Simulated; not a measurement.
# TiS2 (model structure): what the settings do to the optical spectrum, part 2 of 2

Aim: to see which settings the spectrum of TiS2 (model structure) depends on, and what each costs. The structure is a model built here, which may or may not match a known phase.

DFT, PBE, plane-wave PAW, default files, scalar-relativistic, independent-particle optical response without local fields.

So far. Step 6 (Coarser mesh, 9×9×1): The strongest peak stays at 1.60 eV, in 32 % of the base run's time.

**7. Cutoff, 300 eV**

The plane-wave cutoff bounds the basis of the wave functions.

Input file input.yaml:

```yaml
crystal:
  lattice:
    - [3.4116553652, 0.0, 0.0]
    - [-1.7058276826, 2.9545802152, 0.0]
    - [0.0, 0.0, 17.84]
  atoms:
    - { symbol: Ti, position: [0.3333333333, 0.6666666667, 0.5] }
    - { symbol: S, position: [0.0, 0.0, 0.5796865468] }
    - { symbol: S, position: [0.6666666667, 0.3333333333, 0.4203134532] }
kpoints:
  mp_grid: { grid: [12, 12, 1] }
scf:
  occupations: { method: fermi_dirac, width: 0.05 }
hamiltonian:
  xc: pbe
  pseudopotentials: { kind: paw }
basis:
  ecutwfc: 300
output:
  optics:
    e_range: [0, 12]
    de: 0.05
    sigma: 0.15
    drude_damping: 0.1
    nscf_kmesh: { grid: [21, 21, 1] }
    bands: { spectra_wanted_up_to: 12 }
```

The run is started by

```sh
$ dft run input.yaml --threads 4 --pin off --max-ram 8192MiB --backend cpu --events-out ev --progress --plain --runs-dir out
```

Numbers of over 12 decimals in the logs are rounded to 6 here.

The log of the run:

```text
Warning: basis.ecutwfc = 300 eV is below the records' recommended 420 eV, and the density's cutoff is lower with it unless basis.ecutrho_ratio is high enough to keep the records' density cutoff: compare with a run at a higher cutoff
[...]
Crystal: 3 atoms, lattice volume = 179.827 Å³
Basis set: ecut = 300 eV, 2127 PW (Γ)
Bands: 16, of which v1, the nominal top of the filled ones, is band 12 counted from 1 (11 counted from 0)
[...]
k-points: 19 of 144
[...]
SCF 1 converged in 9 iterations: F = -4307.543512 eV  dr2 = 2.24e-12
[...]
SCF converged after 9 iterations
Free energy (F): -4307.543512 eV
[...]
Fermi energy:    -1.457993 eV
[...]
(head of the table of spectra)
# intraband_term = drude
# n_periodic_directions = 2
[...]
# eps1_interband_at_0_completed(xx yy zz) = 11.481575 11.481575 3.469763
# k_sum = mesh_cells
# eps2_relative_error = 0.0001
# drude_weight_relative_error = 0.0013
# eps1_interband_at_0_relative_error = 0.0065
# f_sum_interband_n_eff(xx yy zz) = 16.900643 16.900643 16.924598
# f_sum_interband_n_eff_momentum_only(xx yy zz) = 18.355600 18.355600 18.443317
# fermi_ev = -1.481269
# fermi_mp_grid = 21 21 1
# fermi_mp_shift = 0 0 0
# occupation_method = fermi_dirac
# smearing_width_ev = 5e-2
# drude_damping_ev = 1e-1
[...]
# drude_plasma_energy_ev(xx yy zz) = 0.664695 0.664695 0.000000
# f_sum_intraband_n_eff(xx yy zz) = 0.057622 0.057622 0.000000
# f_sum_n_eff(xx yy zz) = 16.958265 16.958265 16.924598 of n_electrons = 24.000000
```

The job ended after 21 s (4 threads of Arm Neoverse V1, shared host; peak memory 1.2 GiB; 82 s of CPU time).

Numbers from this step:

```
strongest absorbance peak                           : 1.599 eV
spectra valid up to                                 : 17.49 eV
program's estimate of the k-sum error in Im epsilon : 0.01 %
electrons in the f-sum                              : 16.96
```

The absorbance of the free sheet has structure finer than the step of the table below, so its rows give means over 0.5 eV, whole bins alone (the curve runs from 0.3 to 12 eV). Peaks (eV: height): base run 1.60: 16.6, 3.90: 15.8, 7.95: 7.35, 10.35: 15.3; cutoff, 300 eV 1.60: 16.6, 3.90: 15.7, 7.95: 7.17, 10.35: 15.3.

The runs together. Table of absorbance of the free sheet by photon energy; means over each step:

```
photon energy (eV)  base run (%)  cutoff, 300 eV (%)
               1.0          3.95                3.96
               1.5          12.1                12.1
               2.0          6.77                6.75
               2.5          3.16                3.18
               3.0          5.57                5.60
               3.5          8.23                8.29
               4.0          14.6                14.5
               4.5          12.6                12.6
               5.0          11.7                11.6
               5.5          8.98                8.91
               6.0          5.92                5.84
               6.5          4.72                4.72
               7.0          2.76                2.72
               7.5          2.76                2.75
               8.0          6.32                6.22
               8.5          5.32                5.28
               9.0          8.69                8.58
               9.5          10.3                10.2
              10.0          13.1                12.9
              10.5          14.1                14.1
              11.0          12.5                12.6
              11.5          10.7                10.7
```

The strongest peak stays at 1.60 eV, in 76 % of the base run's time.

**8. Uniaxial strain, x +6.0 %**

How does the response follow a deformation of the cell?

input.yaml, the sections that differ from step 7:

```yaml
crystal:
  lattice:
    - [3.6163546871, 0.0, 0.0]
    - [-1.8081773436, 2.9545802152, 0.0]
    - [0.0, 0.0, 17.84]
  atoms:
    - { symbol: Ti, position: [0.3333333333, 0.6666666667, 0.5] }
    - { symbol: S, position: [0.0, 0.0, 0.5796865468] }
    - { symbol: S, position: [0.6666666667, 0.3333333333, 0.4203134532] }
output:
  optics:
    e_range: [0, 12]
    de: 0.05
    sigma: 0.15
    drude_damping: 0.1
    nscf_kmesh: { grid: [22, 22, 1] }
    bands: { spectra_wanted_up_to: 12 }
# kpoints, scf, hamiltonian: as in step 7
# basis: removed
```

The log of the run:

```text
[...]
Crystal: 3 atoms, lattice volume = 190.617 Å³
Basis set: ecut = 420 eV, 3721 PW (Γ)
Bands: 16, of which v1, the nominal top of the filled ones, is band 12 counted from 1 (11 counted from 0)
[...]
k-points: 43 of 144
[...]
SCF 1 converged in 10 iterations: F = -4307.596656 eV  dr2 = 1.64e-12
[...]
SCF converged after 10 iterations
Free energy (F): -4307.596656 eV
[...]
Fermi energy:    -1.754062 eV
[...]
(head of the table of spectra)
# intraband_term = drude
# n_periodic_directions = 2
[...]
# eps1_interband_at_0_completed(xx yy zz) = 9.225068 10.036493 3.398243
# k_sum = mesh_cells
# eps2_relative_error = 0.0001
# drude_weight_relative_error = 0.0013
# eps1_interband_at_0_relative_error = 0.0037
# f_sum_interband_n_eff(xx yy zz) = 16.903656 16.922176 16.910102
# f_sum_interband_n_eff_momentum_only(xx yy zz) = 18.357900 18.362623 18.421004
# fermi_ev = -1.778805
# fermi_mp_grid = 22 22 1
# fermi_mp_shift = 0 0 0
# occupation_method = fermi_dirac
# smearing_width_ev = 5e-2
# drude_damping_ev = 1e-1
[...]
# drude_plasma_energy_ev(xx yy zz) = 0.417360 0.435767 0.000000
# f_sum_intraband_n_eff(xx yy zz) = 0.024081 0.026252 0.000000
# f_sum_n_eff(xx yy zz) = 16.927737 16.948427 16.910102 of n_electrons = 24.000000
```

Run time: 59 s. Hardware: 4 threads; peak memory 2.1 GiB.

Numbers from this step:

```
strongest absorbance peak : 3.530 eV
peak absorbance           : 15.30 %
bands summed              : 46
spectra valid up to       : 17.13 eV
electrons in the f-sum    : 16.93
```

The atoms keep their fractional positions in the strained cell; they aren't relaxed.

The strongest peak, at 1.60 eV before, now lies at 3.53 eV, at 2.1 times the base run's time.

**9. Results**

| Property | Result |
| --- | --- |
| strongest absorbance peak | 1.60 eV |
| peak absorbance | 16.6 % |

What this shows: In the base run the highest peak of the absorbance, the carriers’ rise at the lowest energies apart, is 16.6 % of normally incident light, at 1.60 eV (E ∥ x, up to 12 eV). The carriers' damping of 0.1 eV is typed, not computed; it shapes the response at the lowest energies. The run has no spin polarisation; magnetic order or correlation, untested here, could change the spectrum. In the base run the cell is 17.8 Å high, and the in-plane polarisability is (ε − 1) times that height over 4π; a run in another cell uses its own height. The gap is so small that the smearing puts carriers across it; at a true gap they would be absent, and excitons are missing too. The Fermi-Dirac width of 0.05 eV acts as an electron temperature of 580 K in the carriers' term.

[Logs are printed without paths, hosts, clocks, repeated set-up lines and the standing remarks that a program may print on its own settings, such as how far it seeks lower states.]

[Hosts, paths, dates, database ids (printed as entryN), source tags and the programs' standing remarks are cut or masked in the printed files.]
